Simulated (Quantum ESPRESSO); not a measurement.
# ZrC (Fm-3m): what a setting does to the phonons, part 4 of 7

Which settings are enough for the phonons of ZrC (Fm-3m)?

Quantum ESPRESSO 7.5; DFT LDA, scalar-relativistic, plane waves, PseudoDojo norm-conserving pseudopotentials.

So far. Step 18 (The series together: ecutwfc): The optical modes lie up to 11.7 cm⁻¹ from the reference run of the series, and 0.03 cm⁻¹ in the run next to it. These are the frequencies of ph.x before the sum rule. Step 29 (Zone-centre response, k mesh 16×16×16): The highest optical mode lies at 448.4 cm⁻¹, -16.2 from the run before. The relaxed cell has a = 4.643 Å (conventional setting).

The database entry behind the starting cell differs from later determinations by our own check (an axis about 0.7 % long against later determinations), so it need not match the best structure at ambient conditions.

## (30) Self-consistent run for the response, k mesh 20×20×20

Contents of scf.in:

```
&CONTROL
  calculation = 'scf'
  prefix      = 'x'
  outdir      = './tmp'
  pseudo_dir  = './pseudo'
  tprnfor     = .true.
  tstress     = .true.
/
&SYSTEM
  ibrav       = 0
  nat         = 2
  ntyp        = 2
  ecutwfc     = 82.0
  occupations = 'smearing'
  smearing    = 'mv'
  degauss     = 0.02
/
&ELECTRONS
  conv_thr         = 1.0d-12
  mixing_beta      = 0.7
  electron_maxstep = 100
/
ATOMIC_SPECIES
 Zr     91.2240  Zr.upf
 C      12.0110  C.upf
CELL_PARAMETERS angstrom
    -2.321724328    0.000000000    2.321724328
     0.000000000    2.321724328    2.321724328
    -2.321724328    2.321724328    0.000000000
ATOMIC_POSITIONS crystal
 Zr     0.500000000   0.500000000   0.500000000
 C      0.000000000   0.000000000   0.000000000
K_POINTS automatic
 20 20 20 0 0 0
```

Run with:

```
$ OMP_NUM_THREADS=1 mpirun -n 4 pw.x -nk 4 -in scf.in > scf.out
```

The program printed:

```text
[banners, grids, parts of the stress and lines that vanish by symmetry left out]
[banner, memory and clock lines left out]
Program PWSCF v.7.5

[...]
kinetic-energy cutoff     =      82.0000  Ry
     charge density cutoff     =     328.0000  Ry
     scf convergence threshold =      1.0E-12
[...]
Exchange-correlation= SLA  PW   NOGX NOGC
                           (   1   4   0   0   0   0   0)
[...]
48 Sym. Ops., with inversion, found
[...]
number of k points=   256  Marzari-Vanderbilt smearing, width (Ry)=  0.0200
[...]
End of self-consistent calculation
[...]
the Fermi energy is    15.3252 ev
!    total energy              =    -113.57108574 Ry
[...]
convergence has been achieved in  22 iterations
[...]
atom    1 type  1   force =     0.00000000    0.00000000    0.00000000
     atom    2 type  2   force =     0.00000000    0.00000000    0.00000000
     Total force =     0.000000     Total SCF correction =     0.000000
[...]
total   stress  (Ry/bohr**3)                   (kbar)     P=       -0.45
[...]
XML data file, charge density, pseudopotentials, collected wavefunctions
```

Elapsed: 28 s, on 4 MPI ranks of Intel Xeon 6975P-C (Granite Rapids), shared host; 1.9 min of CPU time.

## (31) Zone-centre response, k mesh 20×20×20

It starts from a fresh copy of the ground state of step 30.

Contents of ph.in:

```
phonons
&INPUTPH
  prefix       = 'x'
  outdir       = './tmp'
  fildyn       = 's.dyn'
  tr2_ph       = 1.0d-18
  alpha_mix(1) = 0.4
  nmix_ph      = 8
/
0.000000000000 0.000000000000 0.000000000000
```

Run with:

```
$ OMP_NUM_THREADS=1 mpirun -n 4 ph.x -nk 4 -in ph.in > ph.out
```

The program printed:

```text
[banners, grids, parts of the stress and lines that vanish by symmetry left out]
[banner, memory and clock lines left out]
Program PHONON v.7.5

[...]
Exchange-correlation= PW
                           (   1   4   0   0   0   0   0)
[...]
kinetic-energy cut-off    =      82.0000  Ry
     charge density cut-off    =     328.0000  Ry
     convergence threshold     =      1.0E-18
[...]
Exchange-correlation= PW
                           (   1   4   0   0   0   0   0)
[...]
q = (   0.0000000   0.0000000   0.0000000 )
     49 Sym.Ops. (with q -> -q+G )
     G cutoff =  319.8624  (  16865 G-vectors)     FFT grid: ( 36, 36, 36)
     number of k points=   256  Marzari-Vanderbilt smearing, width (Ry)=  0.0200
[...]
Mode symmetry, O_h (m-3m)  point group:
[...]
Representation #   1 modes #   1   2   3
[...]
End of self-consistent calculation
     Convergence has been achieved
     Representation #   2 modes #   4   5   6
[...]
End of self-consistent calculation
     Convergence has been achieved
[...]
q = (    0.000000000   0.000000000   0.000000000 )
[...]
freq (    1) =       0.017526 [THz] =       0.584609 [cm-1]
     freq (    2) =       0.017526 [THz] =       0.584609 [cm-1]
     freq (    3) =       0.017526 [THz] =       0.584609 [cm-1]
     freq (    4) =      13.427991 [THz] =     447.909573 [cm-1]
     freq (    5) =      13.427991 [THz] =     447.909573 [cm-1]
     freq (    6) =      13.427991 [THz] =     447.909573 [cm-1]
[...]
Mode symmetry, O_h (m-3m)  point group:
     freq (   1-   3) =          0.6  [cm-1]   --> T_1u G_15  G_4- I
     freq (   4-   6) =        447.9  [cm-1]   --> T_1u G_15  G_4- I
```

The job ended after 3 min (4 MPI ranks; 12 min of CPU time).

The highest optical mode lies at 447.9 cm⁻¹, -0.5 from the run before.

## (32) The series together: k divisions

No sum rule. Series, by row:

```
k divisions (longest)  mode 1 (cm⁻¹)  mode 2 (cm⁻¹)  mode 3 (cm⁻¹)  mode 4 (cm⁻¹)  mode 5 (cm⁻¹)  mode 6 (cm⁻¹)  pressure (GPa)  CPU time (s)
                    2           0.85           0.85           0.85          691.1          691.1          691.1            9.18          27.2
                    3           0.45           0.45           0.45          539.8          539.8          539.8            0.86          30.8
                    4           0.68           0.68           0.68          458.4          458.4          458.4           -1.02          39.9
                    6           -0.6           -0.6           -0.6          380.2          380.2          380.2            0.06          68.6
                    8          -0.19          -0.19          -0.19          464.6          464.6          464.6           -0.09         105.3
                   16           0.54           0.54           0.54          448.4          448.4          448.4           -0.05           440
                   20           0.58           0.58           0.58          447.9          447.9          447.9           -0.05         833.5
```

Shifts of the modes along the series. Frequency less that of the tightest run, optical mode 1 against k divisions:

```
k divisions  frequency less that of the tightest run, optical mode 1 (cm⁻¹)
       2.00                                                             243
       3.00                                                            91.9
       4.00                                                            10.5
       6.00                                                           -67.7
       8.00                                                            16.7
      16.00                                                            0.48
      20.00                                                               0
```

The loosest runs are far off; in its optical modes the run next to the reference lies 0.48 cm⁻¹ from it.

## (33) Self-consistent run for the response, ecutrho 328 Ry

scf.in, as its differences from that of step 30:

```diff
@@ -33,2 +33,2 @@
 K_POINTS automatic
- 20 20 20 0 0 0
+ 16 16 16 0 0 0
```

Run with:

```
$ OMP_NUM_THREADS=1 mpirun -n 4 pw.x -nk 4 -in scf.in > scf.out
```

The program printed:

```text
[banners, grids, parts of the stress and lines that vanish by symmetry left out]
[banner, memory and clock lines left out]
Program PWSCF v.7.5

[...]
kinetic-energy cutoff     =      82.0000  Ry
     charge density cutoff     =     328.0000  Ry
     scf convergence threshold =      1.0E-12
[...]
Exchange-correlation= SLA  PW   NOGX NOGC
                           (   1   4   0   0   0   0   0)
[...]
48 Sym. Ops., with inversion, found
[...]
number of k points=   145  Marzari-Vanderbilt smearing, width (Ry)=  0.0200
[...]
End of self-consistent calculation
[...]
the Fermi energy is    15.3227 ev
!    total energy              =    -113.57106518 Ry
[...]
convergence has been achieved in  17 iterations
[...]
atom    1 type  1   force =     0.00000000    0.00000000    0.00000000
     atom    2 type  2   force =     0.00000000    0.00000000    0.00000000
     Total force =     0.000000     Total SCF correction =     0.000000
[...]
total   stress  (Ry/bohr**3)                   (kbar)     P=       -0.48
[...]
XML data file, charge density, pseudopotentials, collected wavefunctions
```

Wall time 13 s (4 MPI ranks); 53 s of CPU time.

## (34) Zone-centre response, ecutrho 328 Ry

The density cutoff sets the real-space grid. Four times the wave cutoff is exact for the density of norm-conserving files; finer grids help exchange and correlation, core corrections and augmentation charges.

It starts from a fresh copy of the ground state of step 33.

ph.in is that of step 31.

Run with:

```
$ OMP_NUM_THREADS=1 mpirun -n 4 ph.x -nk 4 -in ph.in > ph.out
```

The program printed:

```text
[banners, grids, parts of the stress and lines that vanish by symmetry left out]
[banner, memory and clock lines left out]
Program PHONON v.7.5

[...]
Exchange-correlation= PW
                           (   1   4   0   0   0   0   0)
[...]
kinetic-energy cut-off    =      82.0000  Ry
     charge density cut-off    =     328.0000  Ry
     convergence threshold     =      1.0E-18
[...]
Exchange-correlation= PW
                           (   1   4   0   0   0   0   0)
[...]
q = (   0.0000000   0.0000000   0.0000000 )
     49 Sym.Ops. (with q -> -q+G )
     G cutoff =  319.8624  (  16865 G-vectors)     FFT grid: ( 36, 36, 36)
     number of k points=   145  Marzari-Vanderbilt smearing, width (Ry)=  0.0200
[...]
Mode symmetry, O_h (m-3m)  point group:
[...]
Representation #   1 modes #   1   2   3
[...]
End of self-consistent calculation
     Convergence has been achieved
     Representation #   2 modes #   4   5   6
[...]
End of self-consistent calculation
     Convergence has been achieved
[...]
q = (    0.000000000   0.000000000   0.000000000 )
[...]
freq (    1) =       0.016062 [THz] =       0.535780 [cm-1]
     freq (    2) =       0.016062 [THz] =       0.535780 [cm-1]
     freq (    3) =       0.016062 [THz] =       0.535780 [cm-1]
     freq (    4) =      13.442349 [THz] =     448.388506 [cm-1]
     freq (    5) =      13.442349 [THz] =     448.388506 [cm-1]
     freq (    6) =      13.442349 [THz] =     448.388506 [cm-1]
[...]
Mode symmetry, O_h (m-3m)  point group:
     freq (   1-   3) =          0.5  [cm-1]   --> T_1u G_15  G_4- I
     freq (   4-   6) =        448.4  [cm-1]   --> T_1u G_15  G_4- I
```

It took 1.7 min on 4 MPI ranks.

The highest optical mode lies at 448.4 cm⁻¹.

## (35) Ground state, ecutrho 492 Ry

scf.in, as its differences from that of step 33:

```diff
@@ -13,2 +13,3 @@
   ecutwfc     = 82.0
+  ecutrho     = 492.0
   occupations = 'smearing'
```

Run with:

```
$ OMP_NUM_THREADS=1 mpirun -n 4 pw.x -nk 4 -in scf.in > scf.out
```

The program printed:

```text
[banners, grids, parts of the stress and lines that vanish by symmetry left out]
[banner, memory and clock lines left out]
Program PWSCF v.7.5

[...]
kinetic-energy cutoff     =      82.0000  Ry
     charge density cutoff     =     492.0000  Ry
     scf convergence threshold =      1.0E-12
[...]
Exchange-correlation= SLA  PW   NOGX NOGC
                           (   1   4   0   0   0   0   0)
[...]
48 Sym. Ops., with inversion, found
[...]
number of k points=   145  Marzari-Vanderbilt smearing, width (Ry)=  0.0200
[...]
End of self-consistent calculation
[...]
the Fermi energy is    15.3227 ev
!    total energy              =    -113.57106518 Ry
[...]
convergence has been achieved in  17 iterations
[...]
atom    1 type  1   force =     0.00000000    0.00000000   -0.00000000
     atom    2 type  2   force =    -0.00000000   -0.00000000    0.00000000
     Total force =     0.000000     Total SCF correction =     0.000000
[...]
total   stress  (Ry/bohr**3)                   (kbar)     P=       -0.48
[...]
XML data file, charge density, pseudopotentials, collected wavefunctions
```

Wall time 16 s (4 MPI ranks); 62 s of CPU time.

## (36) Zone-centre response, ecutrho 492 Ry

It starts from a fresh copy of the ground state of step 35.

ph.in is that of step 34.

Run with:

```
$ OMP_NUM_THREADS=1 mpirun -n 4 ph.x -nk 4 -in ph.in > ph.out
```

The program printed:

```text
[banners, grids, parts of the stress and lines that vanish by symmetry left out]
[banner, memory and clock lines left out]
Program PHONON v.7.5

[...]
Exchange-correlation= PW
                           (   1   4   0   0   0   0   0)
[...]
kinetic-energy cut-off    =      82.0000  Ry
     charge density cut-off    =     492.0000  Ry
     convergence threshold     =      1.0E-18
[...]
Exchange-correlation= PW
                           (   1   4   0   0   0   0   0)
[...]
q = (   0.0000000   0.0000000   0.0000000 )
     49 Sym.Ops. (with q -> -q+G )
     G cutoff =  479.7935  (  30923 G-vectors)     FFT grid: ( 45, 45, 45)
     G cutoff =  319.8624  (  16865 G-vectors)  smooth grid: ( 36, 36, 36)
     number of k points=   145  Marzari-Vanderbilt smearing, width (Ry)=  0.0200
[...]
Mode symmetry, O_h (m-3m)  point group:
[...]
Representation #   1 modes #   1   2   3
[...]
End of self-consistent calculation
     Convergence has been achieved
     Representation #   2 modes #   4   5   6
[...]
End of self-consistent calculation
     Convergence has been achieved
[...]
q = (    0.000000000   0.000000000   0.000000000 )
[...]
freq (    1) =       0.016043 [THz] =       0.535145 [cm-1]
     freq (    2) =       0.016043 [THz] =       0.535145 [cm-1]
     freq (    3) =       0.016043 [THz] =       0.535145 [cm-1]
     freq (    4) =      13.442349 [THz] =     448.388509 [cm-1]
     freq (    5) =      13.442349 [THz] =     448.388509 [cm-1]
     freq (    6) =      13.442349 [THz] =     448.388509 [cm-1]
[...]
Mode symmetry, O_h (m-3m)  point group:
     freq (   1-   3) =          0.5  [cm-1]   --> T_1u G_15  G_4- I
     freq (   4-   6) =        448.4  [cm-1]   --> T_1u G_15  G_4- I
```

Run time: 1.8 min. Hardware: 4 MPI ranks; 7.1 min of CPU time.

The highest optical mode lies at 448.4 cm⁻¹, +0.0 from the run before.

## (37) Self-consistent run for the response, ecutrho 656 Ry

scf.in, as its differences from that of step 35:

```diff
@@ -13,3 +13,3 @@
   ecutwfc     = 82.0
-  ecutrho     = 492.0
+  ecutrho     = 656.0
   occupations = 'smearing'
```

Run with:

```
$ OMP_NUM_THREADS=1 mpirun -n 4 pw.x -nk 4 -in scf.in > scf.out
```

The program printed:

```text
[banners, grids, parts of the stress and lines that vanish by symmetry left out]
[banner, memory and clock lines left out]
Program PWSCF v.7.5

[...]
kinetic-energy cutoff     =      82.0000  Ry
     charge density cutoff     =     656.0000  Ry
     scf convergence threshold =      1.0E-12
[...]
Exchange-correlation= SLA  PW   NOGX NOGC
                           (   1   4   0   0   0   0   0)
[...]
48 Sym. Ops., with inversion, found
[...]
number of k points=   145  Marzari-Vanderbilt smearing, width (Ry)=  0.0200
[...]
End of self-consistent calculation
[...]
the Fermi energy is    15.3227 ev
!    total energy              =    -113.57106518 Ry
[...]
convergence has been achieved in  17 iterations
[...]
atom    1 type  1   force =     0.00000000    0.00000000    0.00000000
     atom    2 type  2   force =     0.00000000    0.00000000    0.00000000
     Total force =     0.000000     Total SCF correction =     0.000000
[...]
total   stress  (Ry/bohr**3)                   (kbar)     P=       -0.48
[...]
XML data file, charge density, pseudopotentials, collected wavefunctions
```

It took 13 s on 4 MPI ranks.

## (38) Zone-centre response, ecutrho 656 Ry

It starts from a fresh copy of the ground state of step 37.

ph.in is that of step 36.

Run with:

```
$ OMP_NUM_THREADS=1 mpirun -n 4 ph.x -nk 4 -in ph.in > ph.out
```

The program printed:

```text
[banners, grids, parts of the stress and lines that vanish by symmetry left out]
[banner, memory and clock lines left out]
Program PHONON v.7.5

[...]
Exchange-correlation= PW
                           (   1   4   0   0   0   0   0)
[...]
kinetic-energy cut-off    =      82.0000  Ry
     charge density cut-off    =     656.0000  Ry
     convergence threshold     =      1.0E-18
[...]
Exchange-correlation= PW
                           (   1   4   0   0   0   0   0)
[...]
q = (   0.0000000   0.0000000   0.0000000 )
     49 Sym.Ops. (with q -> -q+G )
     G cutoff =  639.7247  (  47831 G-vectors)     FFT grid: ( 54, 54, 54)
     G cutoff =  319.8624  (  16865 G-vectors)  smooth grid: ( 36, 36, 36)
     number of k points=   145  Marzari-Vanderbilt smearing, width (Ry)=  0.0200
[...]
Mode symmetry, O_h (m-3m)  point group:
[...]
Representation #   1 modes #   1   2   3
[...]
End of self-consistent calculation
     Convergence has been achieved
     Representation #   2 modes #   4   5   6
[...]
End of self-consistent calculation
     Convergence has been achieved
[...]
q = (    0.000000000   0.000000000   0.000000000 )
[...]
freq (    1) =       0.046560 [THz] =       1.553070 [cm-1]
     freq (    2) =       0.046560 [THz] =       1.553070 [cm-1]
     freq (    3) =       0.046560 [THz] =       1.553070 [cm-1]
     freq (    4) =      13.442303 [THz] =     448.386966 [cm-1]
     freq (    5) =      13.442303 [THz] =     448.386966 [cm-1]
     freq (    6) =      13.442303 [THz] =     448.386966 [cm-1]
[...]
Mode symmetry, O_h (m-3m)  point group:
     freq (   1-   3) =          1.6  [cm-1]   --> T_1u G_15  G_4- I
     freq (   4-   6) =        448.4  [cm-1]   --> T_1u G_15  G_4- I
```

Elapsed: 1.7 min, on 4 MPI ranks.

The highest optical mode lies at 448.4 cm⁻¹, +0.0 from the run before.

## (39) Ground state, ecutrho 820 Ry

scf.in, as its differences from that of step 37:

```diff
@@ -13,3 +13,3 @@
   ecutwfc     = 82.0
-  ecutrho     = 656.0
+  ecutrho     = 820.0
   occupations = 'smearing'
```

Run with:

```
$ OMP_NUM_THREADS=1 mpirun -n 4 pw.x -nk 4 -in scf.in > scf.out
```

The program printed:

```text
[banners, grids, parts of the stress and lines that vanish by symmetry left out]
[banner, memory and clock lines left out]
Program PWSCF v.7.5

[...]
kinetic-energy cutoff     =      82.0000  Ry
     charge density cutoff     =     820.0000  Ry
     scf convergence threshold =      1.0E-12
[...]
Exchange-correlation= SLA  PW   NOGX NOGC
                           (   1   4   0   0   0   0   0)
[...]
48 Sym. Ops., with inversion, found
[...]
number of k points=   145  Marzari-Vanderbilt smearing, width (Ry)=  0.0200
[...]
End of self-consistent calculation
[...]
the Fermi energy is    15.3227 ev
!    total energy              =    -113.57106518 Ry
[...]
convergence has been achieved in  17 iterations
[...]
atom    1 type  1   force =    -0.00000000   -0.00000000    0.00000000
     atom    2 type  2   force =     0.00000000    0.00000000   -0.00000000
     Total force =     0.000000     Total SCF correction =     0.000000
[...]
total   stress  (Ry/bohr**3)                   (kbar)     P=       -0.48
[...]
XML data file, charge density, pseudopotentials, collected wavefunctions
```

Elapsed: 13 s, on 4 MPI ranks; 53 s of CPU time.

## (40) Linear response at Γ, ecutrho 820 Ry

It starts from a fresh copy of the ground state of step 39.

ph.in is that of step 38.

Run with:

```
$ OMP_NUM_THREADS=1 mpirun -n 4 ph.x -nk 4 -in ph.in > ph.out
```

The program printed:

```text
[banners, grids, parts of the stress and lines that vanish by symmetry left out]
[banner, memory and clock lines left out]
Program PHONON v.7.5

[...]
Exchange-correlation= PW
                           (   1   4   0   0   0   0   0)
[...]
kinetic-energy cut-off    =      82.0000  Ry
     charge density cut-off    =     820.0000  Ry
     convergence threshold     =      1.0E-18
[...]
Exchange-correlation= PW
                           (   1   4   0   0   0   0   0)
[...]
q = (   0.0000000   0.0000000   0.0000000 )
     49 Sym.Ops. (with q -> -q+G )
     G cutoff =  799.6559  (  66923 G-vectors)     FFT grid: ( 60, 60, 60)
     G cutoff =  319.8624  (  16865 G-vectors)  smooth grid: ( 36, 36, 36)
     number of k points=   145  Marzari-Vanderbilt smearing, width (Ry)=  0.0200
[...]
Mode symmetry, O_h (m-3m)  point group:
[...]
Representation #   1 modes #   1   2   3
[...]
End of self-consistent calculation
     Convergence has been achieved
     Representation #   2 modes #   4   5   6
[...]
End of self-consistent calculation
     Convergence has been achieved
[...]
q = (    0.000000000   0.000000000   0.000000000 )
[...]
freq (    1) =       0.046568 [THz] =       1.553341 [cm-1]
     freq (    2) =       0.046568 [THz] =       1.553341 [cm-1]
     freq (    3) =       0.046568 [THz] =       1.553341 [cm-1]
     freq (    4) =      13.442304 [THz] =     448.386996 [cm-1]
     freq (    5) =      13.442304 [THz] =     448.386996 [cm-1]
     freq (    6) =      13.442304 [THz] =     448.386996 [cm-1]
[...]
Mode symmetry, O_h (m-3m)  point group:
     freq (   1-   3) =          1.6  [cm-1]   --> T_1u G_15  G_4- I
     freq (   4-   6) =        448.4  [cm-1]   --> T_1u G_15  G_4- I
```

The job ended after 1.8 min (4 MPI ranks; 7.1 min of CPU time).

The highest optical mode lies at 448.4 cm⁻¹, +0.0 from the run before.

(Part 4 of 7 ends here.)

[Host names and launcher messages were left out of these logs when they were recorded.]

[Logs are printed without paths, hosts, clocks, repeated set-up lines and the standing remarks that a program may print on its own settings, such as how far it seeks lower states.]

[Hosts, paths, dates, database ids (printed as entryN), source tags and the programs' standing remarks are cut or masked in the printed files.]
